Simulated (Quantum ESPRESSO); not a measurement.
# Bands by layer and vacuum level of bilayer TlF, part 10 of 11

Aim: the bands that angle-resolved photoemission would see on bilayer TlF, and the vacuum level.

Quantum ESPRESSO 7.5; DFT, PBE, plane waves, ultrasoft GBRV pseudopotentials, scalar-relativistic (the session's first sound run).

So far. Step 2 (The crystal that the slab is cut from): At this level the gap is 2.05 eV on the k-mesh of the self-consistent run, which can miss the band edges. Step 3 (Relaxing the atoms): Moves this large partly reflect the lattice, which isn't this functional's own: the parent crystal stands at 1.2 GPa.

## Step 13: Projected DOS and spectra

projwfc.x splits the states by atom and shell, which the spectra need, since each shell has its own cross section.

File projwfc.in:

```
&projwfc
  prefix = 'pes'
  outdir = './tmp'
  filpdos = 'pes'
  ngauss = 0
  degauss = 0.00882
  DeltaE = 0.05
  Emin = -30.06
  Emax = 11.94
/
```

Started as:

```
$ OMP_NUM_THREADS=1 mpirun -n 4 projwfc.x -in projwfc.in > projwfc.out
```

The log of the run:

```text
[banner, memory and clock lines left out]
Program PROJWFC v.7.5 starts

          URL

     ./tmp/pes.save/

     IMPORTANT: XC functional enforced from input :
     Exchange-correlation= PBE
                           (   1   4   3   4   0   0   0)
     Any further DFT definition will be discarded
     Please, verify this is what you really want

     Check: negative core charge=   -0.000006

     negative rho (up, down):  1.016E-01 0.000E+00

     Gaussian broadening (read from input): ngauss,degauss=   0    0.008820

     Calling projwave ....
     one sub-group per band group will be used

     linear algebra parallelized on   4 procs

  Problem Sizes
  natomwfc =           26
  nx       =           13
  nbnd     =           28
  nkstot   =           15
  npwx     =         1932
  nkb      =           52

     Atomic states used for projection
     (read from pseudopotential files):

     state #   1: atom   1 (Tl ), wfc  1 (l=2 m= 1)
     state #   2: atom   1 (Tl ), wfc  1 (l=2 m= 2)
     state #   3: atom   1 (Tl ), wfc  1 (l=2 m= 3)
     state #   4: atom   1 (Tl ), wfc  1 (l=2 m= 4)
     state #   5: atom   1 (Tl ), wfc  1 (l=2 m= 5)
     state #   6: atom   1 (Tl ), wfc  2 (l=0 m= 1)
     state #   7: atom   1 (Tl ), wfc  3 (l=1 m= 1)
     state #   8: atom   1 (Tl ), wfc  3 (l=1 m= 2)
     state #   9: atom   1 (Tl ), wfc  3 (l=1 m= 3)
     state #  10: atom   2 (F  ), wfc  1 (l=0 m= 1)
     state #  11: atom   2 (F  ), wfc  2 (l=1 m= 1)
     state #  12: atom   2 (F  ), wfc  2 (l=1 m= 2)
     state #  13: atom   2 (F  ), wfc  2 (l=1 m= 3)
     state #  14: atom   3 (Tl ), wfc  1 (l=2 m= 1)
     state #  15: atom   3 (Tl ), wfc  1 (l=2 m= 2)
     state #  16: atom   3 (Tl ), wfc  1 (l=2 m= 3)
     state #  17: atom   3 (Tl ), wfc  1 (l=2 m= 4)
     state #  18: atom   3 (Tl ), wfc  1 (l=2 m= 5)
     state #  19: atom   3 (Tl ), wfc  2 (l=0 m= 1)
     state #  20: atom   3 (Tl ), wfc  3 (l=1 m= 1)
     state #  21: atom   3 (Tl ), wfc  3 (l=1 m= 2)
     state #  22: atom   3 (Tl ), wfc  3 (l=1 m= 3)
     state #  23: atom   4 (F  ), wfc  1 (l=0 m= 1)
     state #  24: atom   4 (F  ), wfc  2 (l=1 m= 1)
     state #  25: atom   4 (F  ), wfc  2 (l=1 m= 2)
     state #  26: atom   4 (F  ), wfc  2 (l=1 m= 3)

 k =   0.0000000000  0.0000000000  0.0000000000
==== e(   1) =   -22.35534 eV ====
     psi = 0.475*[#  10]+0.475*[#  23]+0.019*[#   6]+0.019*[#  19]+0.005*[#   7]
          +0.005*[#  20]+0.001*[#   1]+0.001*[#  14]
    |psi|^2 = 1.000
==== e(   2) =   -22.33140 eV ====
     psi = 0.481*[#  10]+0.481*[#  23]+0.010*[#   6]+0.010*[#  19]+0.007*[#   7]
          +0.007*[#  20]+0.003*[#   1]+0.003*[#  14]
    |psi|^2 = 0.999
==== e(   3) =   -11.10566 eV ====
     psi = 0.500*[#   4]+0.500*[#  17]
    |psi|^2 = 1.000
==== e(   4) =   -11.07439 eV ====
     psi = 0.500*[#   4]+0.500*[#  17]
    |psi|^2 = 1.000
==== e(   5) =   -11.05203 eV ====
     psi = 0.498*[#   1]+0.498*[#  14]
    |psi|^2 = 1.000
==== e(   6) =   -11.02999 eV ====
     psi = 0.497*[#   1]+0.497*[#  14]+0.003*[#  10]+0.003*[#  23]
    |psi|^2 = 1.000
==== e(   7) =   -11.01379 eV ====
     psi = 0.250*[#   2]+0.250*[#   3]+0.250*[#  15]+0.250*[#  16]
    |psi|^2 = 1.000
==== e(   8) =   -11.01379 eV ====
     psi = 0.250*[#   2]+0.250*[#   3]+0.250*[#  15]+0.250*[#  16]
    |psi|^2 = 1.000
==== e(   9) =   -10.94476 eV ====
     psi = 0.250*[#   2]+0.250*[#   3]+0.250*[#  15]+0.250*[#  16]
    |psi|^2 = 1.000
==== e(  10) =   -10.94476 eV ====
     psi = 0.250*[#   2]+0.250*[#   3]+0.250*[#  15]+0.250*[#  16]
    |psi|^2 = 1.000
==== e(  11) =   -10.82451 eV ====
     psi = 0.500*[#   5]+0.500*[#  18]
    |psi|^2 = 1.000
==== e(  12) =   -10.80430 eV ====
     psi = 0.500*[#   5]+0.500*[#  18]
    |psi|^2 = 1.000
==== e(  13) =    -6.12315 eV ====
     psi = 0.411*[#   6]+0.411*[#  19]+0.038*[#   7]+0.038*[#  20]+0.027*[#  11]
          +0.027*[#  24]+0.022*[#  10]+0.022*[#  23]
    |psi|^2 = 0.997
==== e(  14) =    -5.21031 eV ====
     psi = 0.385*[#   6]+0.385*[#  19]+0.052*[#  11]+0.052*[#  24]+0.048*[#   7]
          +0.048*[#  20]+0.013*[#  10]+0.013*[#  23]
    |psi|^2 = 0.997
==== e(  15) =    -4.14185 eV ====
     psi = 0.232*[#  12]+0.232*[#  13]+0.232*[#  25]+0.232*[#  26]+0.017*[#   8]
          +0.017*[#   9]+0.017*[#  21]+0.017*[#  22]
    |psi|^2 = 0.997
==== e(  16) =    -4.14185 eV ====
     psi = 0.232*[#  12]+0.232*[#  13]+0.232*[#  25]+0.232*[#  26]+0.017*[#   8]
          +0.017*[#   9]+0.017*[#  21]+0.017*[#  22]
    |psi|^2 = 0.997
[...]
psi = 0.374*[#  11]+0.374*[#  24]+0.068*[#   7]+0.068*[#  20]+0.055*[#   6]
          +0.055*[#  19]
[...]
psi = 0.237*[#  12]+0.237*[#  13]+0.237*[#  25]+0.237*[#  26]+0.012*[#   8]
          +0.012*[#   9]+0.012*[#  21]+0.012*[#  22]
[...]
psi = 0.237*[#  12]+0.237*[#  13]+0.237*[#  25]+0.237*[#  26]+0.012*[#   8]
          +0.012*[#   9]+0.012*[#  21]+0.012*[#  22]
[...]
psi = 0.437*[#  11]+0.437*[#  24]+0.058*[#   6]+0.058*[#  19]+0.001*[#  10]
          +0.001*[#  23]
[...]
psi = 0.377*[#   7]+0.377*[#  20]+0.092*[#  11]+0.092*[#  24]+0.014*[#   6]
          +0.014*[#  19]+0.001*[#  10]+0.001*[#  23]
[...]
psi = 0.386*[#   7]+0.386*[#  20]+0.040*[#   6]+0.040*[#  19]+0.006*[#  11]
          +0.006*[#  24]+0.002*[#  10]+0.002*[#  23]
[...]
psi = 0.005*[#   7]+0.005*[#  20]+0.003*[#  11]+0.003*[#  24]
[...]
psi = 0.049*[#   7]+0.049*[#  20]+0.005*[#   6]+0.005*[#  19]
[...]
psi = 0.002*[#  11]+0.002*[#  24]
[...]
psi = 0.227*[#   8]+0.227*[#   9]+0.227*[#  21]+0.227*[#  22]+0.017*[#  12]
          +0.017*[#  13]+0.017*[#  25]+0.017*[#  26]
[...]
psi = 0.227*[#   8]+0.227*[#   9]+0.227*[#  21]+0.227*[#  22]+0.017*[#  12]
          +0.017*[#  13]+0.017*[#  25]+0.017*[#  26]
[...]
psi = 0.005*[#   7]+0.005*[#  20]
[...]
k =   0.0000000000  0.1250000000  0.0000000000
[...]
psi = 0.469*[#  10]+0.469*[#  23]+0.013*[#   6]+0.013*[#  19]+0.007*[#   8]
          +0.007*[#   9]+0.007*[#  21]+0.007*[#  22]+0.004*[#   7]+0.004*[#  20]

[...]
psi = 0.476*[#  10]+0.476*[#  23]+0.007*[#   6]+0.007*[#  19]+0.005*[#   7]
          +0.005*[#  20]+0.004*[#   8]+0.004*[#   9]+0.004*[#  21]+0.004*[#  22]
          +0.002*[#   1]+0.002*[#  14]
[...]
+0.002*[#   3]+0.002*[#  15]+0.002*[#  16]
[...]
psi = 0.250*[#   4]+0.250*[#  17]+0.248*[#   1]+0.248*[#  14]
[...]
+0.001*[#   6]+0.001*[#  19]
[...]
psi = 0.001*[#   7]+0.001*[#  20]
[...]
psi = 0.001*[#   7]+0.001*[#  20]
[...]
k =   0.1250000000  0.1250000000  0.0000000000
[...]
+0.007*[#  25]+0.007*[#  26]+0.006*[#  10]+0.006*[#  23]
[...]
+0.004*[#  25]+0.004*[#  26]+0.002*[#   7]+0.002*[#  20]
[...]
k =   0.1250000000  0.2500000000  0.0000000000
[...]
+0.001*[#  12]+0.001*[#  13]+0.001*[#  25]+0.001*[#  26]
[...]
+0.001*[#  12]+0.001*[#  13]+0.001*[#  25]+0.001*[#  26]
[...]
+0.002*[#  12]+0.002*[#  13]+0.002*[#  25]+0.002*[#  26]
[...]
+0.002*[#  12]+0.002*[#  13]+0.002*[#  25]+0.002*[#  26]
[...]
+0.005*[#   6]+0.005*[#  19]+0.002*[#   5]+0.002*[#  18]
[...]
+0.004*[#  12]+0.004*[#  13]+0.004*[#  25]+0.004*[#  26]
[...]
k =   0.1250000000  0.3750000000  0.0000000000
[...]
k =   0.1250000000 -0.5000000000  0.0000000000
[...]
k =   0.2500000000  0.2500000000  0.0000000000
[...]
k =   0.2500000000  0.3750000000  0.0000000000
[...]
+0.005*[#   6]+0.005*[#  19]
[...]
+0.001*[#   6]+0.001*[#  19]
[...]
k =   0.2500000000 -0.5000000000  0.0000000000
[...]
+0.001*[#   1]+0.001*[#  14]
[...]
+0.001*[#   1]+0.001*[#  14]
[...]
k =   0.3750000000  0.3750000000  0.0000000000
[...]
psi = 0.249*[#   2]+0.249*[#   3]+0.249*[#  15]+0.249*[#  16]
[...]
psi = 0.498*[#   4]+0.498*[#  17]
[...]
psi = 0.497*[#   4]+0.497*[#  17]
[...]
+0.005*[#  21]+0.005*[#  22]+0.003*[#   7]+0.003*[#  20]
[...]
+0.003*[#  11]+0.003*[#  24]+0.003*[#  10]+0.003*[#  23]
[...]
psi = 0.002*[#   7]+0.002*[#  20]
[...]
psi = 0.003*[#   7]+0.003*[#  20]
[...]
k =   0.3750000000 -0.5000000000  0.0000000000
[...]
psi = 0.495*[#   4]+0.495*[#  17]+0.003*[#   1]+0.003*[#  14]
[...]
psi = 0.495*[#   4]+0.495*[#  17]+0.003*[#   1]+0.003*[#  14]
[...]
+0.015*[#  11]+0.015*[#  24]
[...]
+0.015*[#  11]+0.015*[#  24]
[...]
+0.002*[#  11]+0.002*[#  24]+0.002*[#   5]+0.002*[#  18]
[...]
+0.002*[#  11]+0.002*[#  24]+0.002*[#   5]+0.002*[#  18]
[...]
+0.004*[#  21]+0.004*[#  22]+0.004*[#   7]+0.004*[#  20]
[...]
+0.004*[#  21]+0.004*[#  22]+0.004*[#   7]+0.004*[#  20]
[...]
+0.130*[#  20]+0.036*[#  12]+0.036*[#  13]+0.036*[#  25]+0.036*[#  26]
          +0.007*[#  10]+0.007*[#  23]+0.002*[#   6]+0.002*[#  19]+0.002*[#  11]
[...]
+0.130*[#  20]+0.036*[#  12]+0.036*[#  13]+0.036*[#  25]+0.036*[#  26]
          +0.007*[#  10]+0.007*[#  23]+0.002*[#   6]+0.002*[#  19]+0.002*[#  11]
[...]
+0.087*[#  22]+0.019*[#  12]+0.019*[#  13]+0.019*[#  25]+0.019*[#  26]
          +0.005*[#  11]+0.005*[#  24]+0.004*[#   6]+0.004*[#  19]
[...]
+0.087*[#  22]+0.019*[#  12]+0.019*[#  13]+0.019*[#  25]+0.019*[#  26]
          +0.005*[#  11]+0.005*[#  24]+0.004*[#   6]+0.004*[#  19]
[...]
+0.077*[#  20]+0.028*[#  12]+0.028*[#  13]+0.028*[#  25]+0.028*[#  26]
          +0.002*[#  11]+0.002*[#  24]
[...]
+0.077*[#  20]+0.028*[#  12]+0.028*[#  13]+0.028*[#  25]+0.028*[#  26]
          +0.002*[#  11]+0.002*[#  24]
[...]
psi = 0.002*[#   7]+0.002*[#  20]
[...]
psi = 0.002*[#   7]+0.002*[#  20]
[...]
k =  -0.5000000000 -0.5000000000  0.0000000000
[...]
+0.002*[#  20]
[...]
+0.002*[#  20]
[...]
psi = 0.250*[#   2]+0.250*[#   3]+0.250*[#  15]+0.250*[#  16]
[...]
psi = 0.250*[#   2]+0.250*[#   3]+0.250*[#  15]+0.250*[#  16]
[...]
psi = 0.250*[#   2]+0.250*[#   3]+0.250*[#  15]+0.250*[#  16]
[...]
psi = 0.250*[#   2]+0.250*[#   3]+0.250*[#  15]+0.250*[#  16]
[...]
psi = 0.495*[#   1]+0.495*[#  14]+0.003*[#   5]+0.003*[#  18]
[...]
psi = 0.495*[#   1]+0.495*[#  14]+0.003*[#   5]+0.003*[#  18]
[...]
+0.004*[#  14]
[...]
+0.004*[#  14]
[...]
psi = 0.500*[#   4]+0.500*[#  17]
[...]
psi = 0.500*[#   4]+0.500*[#  17]
[...]
+0.040*[#   9]+0.040*[#  21]+0.040*[#  22]
[...]
+0.040*[#   9]+0.040*[#  21]+0.040*[#  22]
[...]
+0.003*[#  20]+0.001*[#   1]+0.001*[#  14]
[...]
+0.003*[#  20]+0.001*[#   1]+0.001*[#  14]
[...]
psi = 0.280*[#  11]+0.280*[#  24]+0.212*[#   6]+0.212*[#  19]+0.006*[#   7]
          +0.006*[#  20]
[...]
psi = 0.280*[#  11]+0.280*[#  24]+0.212*[#   6]+0.212*[#  19]+0.006*[#   7]
          +0.006*[#  20]
[...]
==== e(  21) =     3.26778 eV ====
     psi = 0.189*[#   8]+0.189*[#   9]+0.189*[#  21]+0.189*[#  22]+0.057*[#  12]
          +0.057*[#  13]+0.057*[#  25]+0.057*[#  26]
    |psi|^2 = 0.984
==== e(  22) =     3.26778 eV ====
     psi = 0.189*[#   8]+0.189*[#   9]+0.189*[#  21]+0.189*[#  22]+0.057*[#  12]
          +0.057*[#  13]+0.057*[#  25]+0.057*[#  26]
    |psi|^2 = 0.984
==== e(  23) =     3.93404 eV ====
     psi = 0.484*[#   7]+0.484*[#  20]+0.009*[#  11]+0.009*[#  24]+0.002*[#  10]
          +0.002*[#  23]
    |psi|^2 = 0.990
==== e(  24) =     3.93404 eV ====
     psi = 0.484*[#   7]+0.484*[#  20]+0.009*[#  11]+0.009*[#  24]+0.002*[#  10]
          +0.002*[#  23]
    |psi|^2 = 0.990
==== e(  25) =     4.42385 eV ====
     psi = 0.206*[#   8]+0.206*[#   9]+0.206*[#  21]+0.206*[#  22]+0.039*[#  12]
          +0.039*[#  13]+0.039*[#  25]+0.039*[#  26]
    |psi|^2 = 0.978
==== e(  26) =     4.42385 eV ====
     psi = 0.206*[#   8]+0.206*[#   9]+0.206*[#  21]+0.206*[#  22]+0.039*[#  12]
          +0.039*[#  13]+0.039*[#  25]+0.039*[#  26]
    |psi|^2 = 0.978
==== e(  27) =     7.24448 eV ====

    |psi|^2 = 0.004
==== e(  28) =     7.24452 eV ====

    |psi|^2 = 0.004

Lowdin Charges:

     Atom #   1: total charge =  12.4436, s =  1.8205,
     Atom #   1: total charge =  12.4436, p =  0.6276, pz=  0.1352, px=  0.2462, py=  0.2462,
     Atom #   1: total charge =  12.4436, d =  9.9955, dz2=  1.9991, dxz=  1.9995, dyz=  1.9995, dx2-y2=  1.9988, dxy=  1.9987,
     Atom #   2: total charge =   7.5233, s =  1.9175,
     Atom #   2: total charge =   7.5233, p =  5.6058, pz=  1.8969, px=  1.8544, py=  1.8544,
     Atom #   2: total charge =   7.5233, d =  0.0000, dz2=  0.0000, dxz=  0.0000, dyz=  0.0000, dx2-y2=  0.0000, dxy=  0.0000,
     Atom #   3: total charge =  12.4436, s =  1.8205,
     Atom #   3: total charge =  12.4436, p =  0.6276, pz=  0.1352, px=  0.2462, py=  0.2462,
     Atom #   3: total charge =  12.4436, d =  9.9955, dz2=  1.9991, dxz=  1.9995, dyz=  1.9995, dx2-y2=  1.9988, dxy=  1.9987,
     Atom #   4: total charge =   7.5233, s =  1.9175,
     Atom #   4: total charge =   7.5233, p =  5.6058, pz=  1.8969, px=  1.8544, py=  1.8544,
     Atom #   4: total charge =   7.5233, d =  0.0000, dz2=  0.0000, dxz=  0.0000, dyz=  0.0000, dx2-y2=  0.0000, dxy=  0.0000,
     Spilling Parameter:   0.0017
```

Run time: 1.4 s. Hardware: 4 MPI ranks of Intel Xeon 6975P-C (Granite Rapids), shared host.

This step gave:

| Quantity | Value |
| --- | --- |
| gap from the DOS mesh | 2.841 eV |
| share of occupied states in no projected shell | 0.0015 of the occupied states in the window |

The DOS has structure finer than the step of the table below, so its rows give means over 1 eV, whole bins alone (the curve runs from -21.1 to 6.61 eV). Peaks (eV: height): total -20.7: 17.4, -9.4: 62.2, -2.2: 13.6; Tl 5d -9.4: 62; F 2p -4.7: 1.57, -2.2: 12.9, -0.6: 2.36; Tl 6s -4.7: 3.14, -0.7: 1.57; Tl 6p 3.4: 3.26, 4.0: 3.43, 5.3: 4.07, 6.5: 2.59.

The DOS by E, zero at the valence-band maximum; means over each step; values in states/eV/cell:

| E (eV) | total | Tl 5d | F 2p | Tl 6s | Tl 6p | F 2s |
| --- | --- | --- | --- | --- | --- | --- |
| -20 | 0.105 | 3.9e-4 | 0 | 3.0e-4 | 0.00564 | 0.0986 |
| -19 | 0 | 0 | 0 | 0 | 0 | 0 |
| -18 | 0 | 0 | 0 | 0 | 0 | 0 |
| -17 | 0 | 0 | 0 | 0 | 0 | 0 |
| -16 | 0 | 0 | 0 | 0 | 0 | 0 |
| -15 | 0 | 0 | 0 | 0 | 0 | 0 |
| -14 | 0 | 0 | 0 | 0 | 0 | 0 |
| -13 | 0 | 0 | 0 | 0 | 0 | 0 |
| -12 | 0 | 0 | 0 | 0 | 0 | 0 |
| -11 | 0 | 0 | 0 | 0 | 0 | 0 |
| -10 | 3.87 | 3.85 | 0.0166 | 0.00187 | 0.00248 | 0.00127 |
| -9 | 16.1 | 16.1 | 0.0633 | 0.00760 | 0.00952 | 0.0127 |
| -8 | 0 | 0 | 0 | 0 | 0 | 0 |
| -7 | 0 | 0 | 0 | 0 | 0 | 0 |
| -6 | 0 | 0 | 0 | 0 | 0 | 0 |
| -5 | 1.88 | 0.0159 | 0.589 | 1.11 | 0.143 | 0.0270 |
| -4 | 2.04 | 0.0114 | 0.780 | 1.06 | 0.182 | 0.0136 |
| -3 | 2.48 | 0.0112 | 2.10 | 0.0592 | 0.299 | 0.00323 |
| -2 | 6.18 | 0.0407 | 5.69 | 0.165 | 0.257 | 0.00722 |
| -1 | 2.49 | 0.0106 | 1.46 | 0.882 | 0.119 | 0.0147 |
| 0 | 0.908 | 0.00340 | 0.525 | 0.343 | 0.0303 | 0.00313 |
| 1 | 0 | 0 | 0 | 0 | 0 | 0 |
| 2 | 0 | 0 | 0 | 0 | 2.1e-5 | 0 |
| 3 | 1.53 | 0.00111 | 0.122 | 0.0469 | 1.28 | 0.0467 |
| 4 | 2.09 | 0.00190 | 0.109 | 0.102 | 1.76 | 0.0455 |
| 5 | 3.41 | 0.00169 | 0.183 | 0.0913 | 2.45 | 0.0325 |
| 6 | 3.17 | 0.00151 | 0.136 | 0.0620 | 1.59 | 0.0187 |

The two runs compared:

| quantity | this run | base run | difference |
| --- | --- | --- | --- |
| gap from the DOS mesh (eV) | 2.841 | 3.631 | -0.790 |

One result that differs is the gap from the DOS mesh, 2.84 eV against 3.63 eV.

[end of part 10 of 11]

[Logs are printed without paths, hosts, clocks, repeated set-up lines and the standing remarks that a program may print on its own settings, such as how far it seeks lower states.]

[Hosts, paths, dates, database ids (printed as entryN), source tags and the programs' standing remarks are cut or masked in the printed files.]

[Maps of the electrostatic potential energy from the unnamed code leave out the sawtooth potential of an applied field or a dipole correction, so their vacuum need not be flat; work functions include it.]
